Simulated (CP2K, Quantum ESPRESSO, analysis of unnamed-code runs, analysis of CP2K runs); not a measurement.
# H_i (8-fold void) in SiO2 (P3_221): how far do the levels depend on the basis and the functional? (CP2K), part 2 of 2

We place the charge-transition levels of H_i (8-fold void) in SiO2 (P3_221) with atom-centred orbitals, then repeat the energies at other levels of method to see what holds. Model: a cell of 72 host atoms with 1 H put in.

CP2K 2026.2; CP2K Gaussian and plane waves DFT, PBEsol, SR-DZVP basis, GTH potentials; charged supercells in a uniform background, point-charge correction with alignment at far sites; the defect is named by its starting site, which the atom put in leaves on relaxing, at some charges or all; energies and band edges count from a defect-free reference that was run again at each level.

So far. Step 2 (Band edges): The gap at this level is 6.63 eV. The plane-wave run of the sampling test gives 5.89 eV with the same functional, on its own k-points and positions; whether basis, potentials, k-points or positions make the difference was not traced.

## Step 3: Relaxing each charge state (continued)

Level of this step: CP2K Gaussian and plane waves DFT, PBEsol, SR-DZVP basis, GTH potentials; relaxation of all atoms of a defect supercell at fixed charge in a uniform background (CP2K).

Relaxation path (22 of 33):

```tsv
step	energy less that of the first step (eV)
0	0.0000
2	-1.4785
3	-2.1413
5	-2.4476
6	-2.5970
8	-2.7974
9	-2.8212
11	-2.8449
12	-2.8511
14	-2.8583
15	-2.8611
17	-2.8162
18	-2.8692
20	-2.8755
21	-2.8785
23	-2.8822
24	-2.8837
26	-2.8873
27	-2.8903
29	-2.8916
30	-2.8919
32	-2.8915
```

The atoms that moved most (Å, the mean shift of all atoms taken out):

```tsv
atom	dx	dy	dz	length
H73	-0.530	-0.353	-0.203	0.669
Si41	0.263	0.189	0.123	0.347
O46	-0.195	-0.213	0.174	0.337
O43	0.194	0.219	-0.003	0.292
Si37	0.077	0.231	0.099	0.263
O54	-0.051	0.002	-0.247	0.252
O52	0.048	0.027	-0.229	0.236
O70	-0.164	0.107	0.121	0.230
```

Neighbours of H73 at the end:

```tsv
atom	distance (Å)
Si41	1.498
O46	2.208
O54	2.267
O49	2.388
O44	2.453
O70	2.518
Si38	2.701
O13	2.712
```

Among the atoms that came to bonding distance: Si41–H73 1.50 Å (from 2.51).

Energies on the run's own zero. States near gap, by row:

```tsv
spin	k	band	energy (eV)	filled by count
both	0	189	1.441	1
both	0	190	1.711	1
both	0	191	1.881	1
both	0	192	2.296	1
both	0	193	3.562	1
both	0	194	8.2	0
both	0	195	9.284	0
both	0	196	9.351	0
both	0	197	9.482	0
```

The states that were run, at the zone centre alone, on 1 thread of Arm Neoverse V1, shared host:

```tsv
charge	moment (μB)	outcome	structures computed	largest displacement of a host atom from its site (Å)	lowest empty less highest filled level (eV)
0	1	not converged	-	-	-
−1	0	converged	33	0.41	4.64
+1	0	converged	34	0.23	6.31
```

Against the host's sites the lattice moves most at charge −1 (0.41 Å); the smallest move among the states is 0.23 Å.

At charge −1 and +1 the atom put in ends up to 1.33 Å from where it was put, so the defect's name tells the start alone.

## Step 4: Corrections and levels

A charged cell interacts with its images and the background. The point-charge term, screened by the static dielectric constant, takes that out, and the potential far from the defect is aligned with the host's. Chemical potentials: H (H2 molecule), O (O2 molecule) and Si (diamond), run alike.

By state, in eV; the first energy still holds the atoms taken out or put in:

```tsv
charge	moment (μB)	energy over the host, electrons at the valence top	point-charge term	potential shift at far sites	its spread	correction
−1	0	-10.176	0.448	0.081	0.132	0.367
+1	0	-17.717	0.448	-0.024	0.061	0.424
```

Potentials at atomic sites for charge −1, some of the atoms; distances and the model charge refer to the site on which the defect was built:

```tsv
atom	distance from that site (Å)	potential less the host's (eV)	point-charge model (eV)
Si41	2.132	1.960	0.584
O46	2.642	0.665	0.340
O11	3.441	0.018	0.072
O50	3.912	0.074	0.108
O10	4.580	-0.109	-0.069
O15	5.124	-0.089	-0.139
O69	5.275	-0.019	-0.135
O16	5.402	-0.152	-0.185
O27	5.707	-0.172	-0.177
O51	6.166	0.209	-0.220
Si4	7.259	-0.077	-0.253
```

Over the charge states the far sites scatter by a standard deviation of up to 0.13 eV about the model, a measure of how poorly the alignment is known.

Limit set by the element alone; other compounds of these elements are not counted. Chemical potentials from the elements' reference states: O 0.00 eV, Si -8.13 eV, H 0.00 eV. Formation energy by charge state (O-rich; gap 6.63 eV):

```tsv
charge	at valence top (eV)	at conduction bottom (eV)	correction included (eV)
+1	-1.77	4.87	0.42
−1	5.72	-0.92	0.37
```

Fermi level (eV), lowest formation energy (eV) and a bar from the least value:
```
     0.00      -1.77 
     0.60      -1.16 #####
     1.21      -0.56 ##########
     1.81       0.04 ###############
     2.41       0.64 ####################
     3.01       1.25 #########################
     3.62       1.85 ##############################
     4.22       1.49 ###########################
     4.83       0.89 ######################
     5.43       0.29 #################
     6.03      -0.31 ############
     6.63      -0.92 #######
```

Limit set by the element alone; other compounds of these elements are not counted. Chemical potentials from the elements' reference states: Si 0.00 eV, O -4.07 eV, H 0.00 eV. Formation energies (Si-rich), with the Fermi level at the valence top and at the conduction bottom (gap 6.63 eV):

```tsv
charge	at valence top (eV)	at conduction bottom (eV)	correction included (eV)
+1	-1.77	4.87	0.42
−1	5.72	-0.92	0.37
```

```json
{"Fermi level (eV)": "0.00", "lowest formation energy (eV)": "-1.77"}
{"Fermi level (eV)": "0.60", "lowest formation energy (eV)": "-1.16"}
{"Fermi level (eV)": "1.21", "lowest formation energy (eV)": "-0.56"}
{"Fermi level (eV)": "1.81", "lowest formation energy (eV)": "0.04"}
{"Fermi level (eV)": "2.41", "lowest formation energy (eV)": "0.64"}
{"Fermi level (eV)": "3.01", "lowest formation energy (eV)": "1.25"}
{"Fermi level (eV)": "3.62", "lowest formation energy (eV)": "1.85"}
{"Fermi level (eV)": "4.22", "lowest formation energy (eV)": "1.49"}
{"Fermi level (eV)": "4.83", "lowest formation energy (eV)": "0.89"}
{"Fermi level (eV)": "5.43", "lowest formation energy (eV)": "0.29"}
{"Fermi level (eV)": "6.03", "lowest formation energy (eV)": "-0.31"}
{"Fermi level (eV)": "6.63", "lowest formation energy (eV)": "-0.92"}
```

So at this level: (+1/−1) at 3.74 eV (3.77 without the correction), in a gap of 6.63 eV. Charge 0 was not obtained, so a level that spans it is only the mean of those that it hides. At the zone centre alone a defect band is sampled at one point, which in cells of this size can move these levels by tenths of an eV or more.

## Step 5: CP2K, HSE06, UZH-DZVP, ADMM, Γ

PBEsol makes the gap too small and spreads bound carriers. HSE06 mixes in exact exchange, which the auxiliary density matrix method (ADMM) makes affordable here, with the basis and potentials made for hybrids (UZH-DZVP); a short PBE run supplies the starting orbitals and screens the integrals. The structures are kept, so only the electrons respond.

defect.inp

```
&GLOBAL
  PROJECT defect
  RUN_TYPE ENERGY
  PRINT_LEVEL LOW
&END GLOBAL
&FORCE_EVAL
  METHOD QS
  &DFT
    BASIS_SET_FILE_NAME BASIS_MOLOPT_UZH
    BASIS_SET_FILE_NAME BASIS_ADMM_UZH
    POTENTIAL_FILE_NAME POTENTIAL_UZH
    CHARGE 1
    &AUXILIARY_DENSITY_MATRIX_METHOD
      ADMM_TYPE ADMM2
      EXCH_CORRECTION_FUNC PBEX
    &END AUXILIARY_DENSITY_MATRIX_METHOD
    WFN_RESTART_FILE_NAME start-RESTART.wfn
    &MGRID
      CUTOFF 500
      REL_CUTOFF 45
      NGRIDS 5
    &END MGRID
    &QS
      METHOD GPW
      MIN_PAIR_LIST_RADIUS -1
      EPS_DEFAULT 1.0E-10
    &END QS
    &SCF
      SCF_GUESS RESTART
      EPS_SCF 1.0E-6
      MAX_SCF 16
      &OT ON
        MINIMIZER DIIS
        PRECONDITIONER FULL_SINGLE_INVERSE
        ENERGY_GAP 0.001
      &END OT
      &OUTER_SCF ON
        EPS_SCF 1.0E-6
        MAX_SCF 12
      &END OUTER_SCF
    &END SCF
    &XC
      &XC_FUNCTIONAL
        &HYB_GGA_XC_HSE06
        &END HYB_GGA_XC_HSE06
      &END XC_FUNCTIONAL
      &HF
        FRACTION 0.25
        &SCREENING
          EPS_SCHWARZ 1.0E-6
          SCREEN_ON_INITIAL_P T
        &END SCREENING
        &MEMORY
          MAX_MEMORY 1265
        &END MEMORY
        &INTERACTION_POTENTIAL
          POTENTIAL_TYPE SHORTRANGE
          OMEGA 0.11
        &END INTERACTION_POTENTIAL
      &END HF
    &END XC
    &PRINT
      &MULLIKEN ON
        &EACH
          QS_SCF 0
          GEO_OPT 0
          CELL_OPT 0
          MD 0
        &END EACH
        ADD_LAST NUMERIC
      &END MULLIKEN
      &MO_CUBES ON
        NHOMO 8
        NLUMO 5
        WRITE_CUBE F
        &EACH
          QS_SCF 0
          GEO_OPT 0
          CELL_OPT 0
          MD 0
        &END EACH
        ADD_LAST NUMERIC
      &END MO_CUBES
      &E_DENSITY_CUBE ON
        STRIDE 2 2 2
        &EACH
          QS_SCF 0
          GEO_OPT 0
          CELL_OPT 0
          MD 0
        &END EACH
        ADD_LAST NUMERIC
      &END E_DENSITY_CUBE
      &V_HARTREE_CUBE ON
        STRIDE 2 2 2
        &EACH
          QS_SCF 0
          GEO_OPT 0
          CELL_OPT 0
          MD 0
        &END EACH
        ADD_LAST NUMERIC
      &END V_HARTREE_CUBE
    &END PRINT
  &END DFT
  &SUBSYS
    &CELL
      A 9.8331156000 0.0000000000 0.0000000000
      B 0.0000000000 8.5157280000 0.0000000000
      C 0.0000000000 0.0000000000 10.8632506000
      PERIODIC XYZ
    &END CELL
    &COORD
      Si  1.3165870000 6.2210360000 1.7901920000
      Si  3.7403990000 1.9707360000 1.8206220000
[... 10 atom lines left out ...]
      O   1.3135430000 1.1385160000 4.2636990000
[... 30 atom lines left out ...]
      O   8.7565900000 2.9794820000 3.1891140000
[... 1 atom line left out ...]
      O   8.1441390000 7.9069680000 4.7933530000
[... 7 atom lines left out ...]
      O   8.1617310000 0.5172770000 2.4422630000
[... 15 atom lines left out ...]
      O   7.8325730000 2.4116210000 5.8646790000
[... 2 atom lines left out ...]
      H   8.3704750000 2.5972460000 4.0427610000
    &END COORD
    &KIND Si
      BASIS_SET DZVP-MOLOPT-PBE0-GTH-q4
      POTENTIAL GTH-PBE0-q4
      BASIS_SET AUX_FIT admm-dz-q4
    &END KIND
    &KIND O
      BASIS_SET DZVP-MOLOPT-PBE0-GTH-q6
      POTENTIAL GTH-PBE0-q6
      BASIS_SET AUX_FIT admm-dz-q6
    &END KIND
    &KIND H
      BASIS_SET DZVP-MOLOPT-PBE0-GTH-q1
      POTENTIAL GTH-PBE0-q1
      BASIS_SET AUX_FIT admm-dz-q1
    &END KIND
    &PRINT
      &ATOMIC_COORDINATES ON
      &END ATOMIC_COORDINATES
      &CELL ON
      &END CELL
    &END PRINT
  &END SUBSYS
  &PRINT
    &FORCES ON
    &END FORCES
  &END PRINT
&END FORCE_EVAL
```

start.inp

```
&GLOBAL
  PROJECT start
  RUN_TYPE ENERGY
  PRINT_LEVEL LOW
&END GLOBAL
&FORCE_EVAL
  METHOD QS
  &DFT
    BASIS_SET_FILE_NAME BASIS_MOLOPT_UZH
    BASIS_SET_FILE_NAME BASIS_ADMM_UZH
    POTENTIAL_FILE_NAME POTENTIAL_UZH
    CHARGE 1
    &MGRID
      CUTOFF 500
      REL_CUTOFF 45
      NGRIDS 5
    &END MGRID
    &QS
      METHOD GPW
      EPS_DEFAULT 1.0E-10
    &END QS
    &SCF
      SCF_GUESS ATOMIC
      EPS_SCF 1.0E-4
      MAX_SCF 16
      &OT ON
        MINIMIZER DIIS
        PRECONDITIONER FULL_ALL
        ENERGY_GAP 0.001
      &END OT
      &OUTER_SCF ON
        EPS_SCF 1.0E-4
        MAX_SCF 12
      &END OUTER_SCF
    &END SCF
    &XC
      &XC_FUNCTIONAL PBE
      &END XC_FUNCTIONAL
    &END XC
    &PRINT
      &MULLIKEN ON
        &EACH
          QS_SCF 0
          GEO_OPT 0
          CELL_OPT 0
          MD 0
        &END EACH
        ADD_LAST NUMERIC
      &END MULLIKEN
      &MO_CUBES ON
        NHOMO 8
        NLUMO 5
        WRITE_CUBE F
        &EACH
          QS_SCF 0
          GEO_OPT 0
          CELL_OPT 0
          MD 0
        &END EACH
        ADD_LAST NUMERIC
      &END MO_CUBES
    &END PRINT
  &END DFT
  &SUBSYS
    &CELL
      A 9.8331156000 0.0000000000 0.0000000000
      B 0.0000000000 8.5157280000 0.0000000000
      C 0.0000000000 0.0000000000 10.8632506000
      PERIODIC XYZ
    &END CELL
    &COORD
      Si  1.3165870000 6.2210360000 1.7901920000
      Si  3.7403990000 1.9707360000 1.8206220000
[... 10 atom lines left out ...]
      O   1.3135430000 1.1385160000 4.2636990000
[... 30 atom lines left out ...]
      O   8.7565900000 2.9794820000 3.1891140000
[... 1 atom line left out ...]
      O   8.1441390000 7.9069680000 4.7933530000
[... 7 atom lines left out ...]
      O   8.1617310000 0.5172770000 2.4422630000
[... 15 atom lines left out ...]
      O   7.8325730000 2.4116210000 5.8646790000
[... 2 atom lines left out ...]
      H   8.3704750000 2.5972460000 4.0427610000
    &END COORD
    &KIND Si
      BASIS_SET DZVP-MOLOPT-PBE0-GTH-q4
      POTENTIAL GTH-PBE0-q4
    &END KIND
    &KIND O
      BASIS_SET DZVP-MOLOPT-PBE0-GTH-q6
      POTENTIAL GTH-PBE0-q6
    &END KIND
    &KIND H
      BASIS_SET DZVP-MOLOPT-PBE0-GTH-q1
      POTENTIAL GTH-PBE0-q1
    &END KIND
    &PRINT
      &ATOMIC_COORDINATES ON
      &END ATOMIC_COORDINATES
      &CELL ON
      &END CELL
    &END PRINT
  &END SUBSYS
  &PRINT
    &FORCES ON
    &END FORCES
  &END PRINT
&END FORCE_EVAL
```

Launch:

```console
> OMP_NUM_THREADS=1 cp2k.psmp -i start.inp -o start.out
> OMP_NUM_THREADS=1 cp2k.psmp -i defect.inp -o defect.out
```

Numbers of over 12 decimals in the logs are rounded to 6 here.

The program printed:

```text
CP2K| version string:                                       CP2K version 2026.2
 CP2K| Input file name                                                defect.inp

[...]
GLOBAL| Basis set file name                                    BASIS_MOLOPT_UZH
 GLOBAL| Potential file name                                       POTENTIAL_UZH
[...]
GLOBAL| Project name                                                     defect
 GLOBAL| Run type                                                         ENERGY
[...]
GLOBAL| Total number of message passing processes                             1
 GLOBAL| Number of threads for this process                                    1
[...]
CELL| Volume [angstrom^3]:                                           909.646650
 CELL| Vector a [angstrom]:       9.833     0.000     0.000   |a| =     9.833116
 CELL| Vector b [angstrom]:       0.000     8.516     0.000   |b| =     8.515728
 CELL| Vector c [angstrom]:       0.000     0.000    10.863   |c| =    10.863251
 CELL| Angle (b,c), alpha [degree]:                                    90.000000
 CELL| Angle (a,c), beta  [degree]:                                    90.000000
 CELL| Angle (a,b), gamma [degree]:                                    90.000000
 CELL| Numerically orthorhombic:                                             YES
 CELL| Periodicity                                                           XYZ

[...]
TOTAL NUMBERS AND MAXIMUM NUMBERS

  Total number of            - Atomic kinds:                                   3
                             - Atoms:                                         73
                             - Shell sets:                                    73
[...]
Hartree-Fock Exchange energy:                               -36.959443

  Total energy:                                              -868.180331

  outer SCF iter =    1 RMS gradient =   0.39E-06 energy =       -868.1803314863
  outer SCF loop converged in   1 iterations or    9 steps

 The electron density is written in Cube    file format to the file:

 defect-ELECTRON_DENSITY-1_0.cube

 !-----------------------------------------------------------------------------!
                     Mulliken Population Analysis

 #  Atom  Element  Kind  Atomic population                           Net charge
       1     Si       1          2.650956                              1.349044
       2     Si       1          2.656101                              1.343899
       3     Si       1          2.649557                              1.350443
[...]
72     O        2          6.662605                             -0.662605
      73     H        3          0.738506                              0.261494
 # Total charge                            384.000000                  1.000000

 !-----------------------------------------------------------------------------!

  Eigenvalues of the occupied subspace spin            1
 ---------------------------------------------
      -0.81219165     -0.76206331     -0.75309465     -0.74953965
      -0.74743522     -0.74365552     -0.74195275     -0.74148213
      -0.74008478     -0.73866122     -0.73208290     -0.73061519
[...]
0.01270187      0.01392281      0.01539540      0.01654172
 Fermi Energy [eV] :    0.450123

  Using OT eigensolver for additional unoccupied orbitals spin            1
  Lowest Eigenvalues of the unoccupied subspace spin            1
 -----------------------------------------------------
 OT| Eigensolver reached convergence in 95 iterations
       0.29837482      0.35270921      0.36292558      0.36731751
       0.37311337

 HOMO - LUMO gap [eV] :    7.669069

 ENERGY| Total FORCE_EVAL ( QS ) energy [hartree]           -868.180331
```

By state, in eV; the first energy still holds the atoms taken out or put in:

```tsv
charge	moment (μB)	energy over the host, electrons at the valence top	point-charge term	potential shift at far sites	its spread	correction
−1	0	-9.239	0.448	0.078	0.138	0.370
+1	0	-18.796	0.448	-0.016	0.062	0.433
```

Against the first level the gap goes from 6.63 to 7.94 eV, and the level that moves most, (+1/−1), from 3.74 to 4.75 eV; counted from the conduction bottom it moves by 0.30 eV, so it follows the conduction band more closely, by this count alone (no common zero is set between the two levels of method).

## Step 6: Side by side

Gap and levels in eV, each above its own valence top:

```tsv
level of method	gap	(+1/−1)	runs
CP2K, PBEsol, SR-DZVP, Γ	6.63	3.74	relaxations
CP2K, HSE06, UZH-DZVP, ADMM, Γ	7.94	4.75	single points
```

Formation energies in eV with the Fermi level at the valence top and the elements as references, each run at its own level:

```tsv
level of method	+1	−1
CP2K, PBEsol, SR-DZVP, Γ	-1.77	5.72
CP2K, HSE06, UZH-DZVP, ADMM, Γ	-2.48	7.01
```

## Step 7: Outcome

| Item | Value |
| --- | --- |
| gap of the host (CP2K, PBEsol) | 6.63 eV |
| gap with HSE06 | 7.94 eV |
| level (plus 1/minus 1), CP2K, PBEsol, SR-DZVP, Γ | 3.74 eV above the valence top |
| level (plus 1/minus 1), CP2K, HSE06, UZH-DZVP, ADMM, Γ | 4.75 eV above the valence top |

What this shows: At the level trusted most (CP2K, HSE06, UZH-DZVP, ADMM, Γ) the charge changes at 4.75 eV (+1/−1) above the valence top, in a gap of 7.94 eV. Charge 0 was not obtained at that level, so a level that spans it is only the mean of the two that it hides, and no sign that this charge is unstable. HSE06, with its own basis and potentials, opens the gap by 1.31 eV, and the levels move by 1.01 eV against the valence top; a relaxation under the hybrid, not done here, would move them further. CP2K warns that the screened exchange reaches further than half the cell and that total energies may suffer; neither this nor the small auxiliary basis was tested against a larger cell or plane waves, so the hybrid's gap and levels are rough. Not obtained: charge 0 with moment 1 μB (not converged). The formation energy turns negative for some Fermi levels (O-rich), which would push the Fermi level away from there. The formation energy turns negative for some Fermi levels (Si-rich), which would push the Fermi level away from there. Only the charges −1 and +1 were placed; others may be stable too. With its standard share of exact exchange, a screened hybrid still makes the gap of so wide-gap an insulator too small, which bears on the distance of the levels from both edges. Keep in mind: sampling at the zone centre alone can move energies of charged and open-shell states by tenths of an eV or more in cells of this size; the images are only 8.5 Å apart; where a gas molecule sets a chemical potential or the host's formation energy, its binding is uncorrected.

[Logs are printed without paths, hosts, clocks, repeated set-up lines and the standing remarks that a program may print on its own settings, such as how far it seeks lower states.]

[Hosts, paths, dates, database ids (printed as entryN), source tags and the programs' standing remarks are cut or masked in the printed files.]

[For some hosts the program warned that the k-mesh of the response run may be too coarse for force constants and the static dielectric constant; such warnings are not shown here.]

[Charge tables in the logs are Mulliken or Hirshfeld populations, whose sizes and signs can differ; where basis functions stand at a vacancy, SIESTA counts their charge against the missing atom's valence.]

[In relaxation paths of CP2K, step 0 can be the structure after the first move, since the trajectory file begins there, and the last row can be the final structure solved once more.]

[This study's Quantum ESPRESSO runs used version 7.5.]
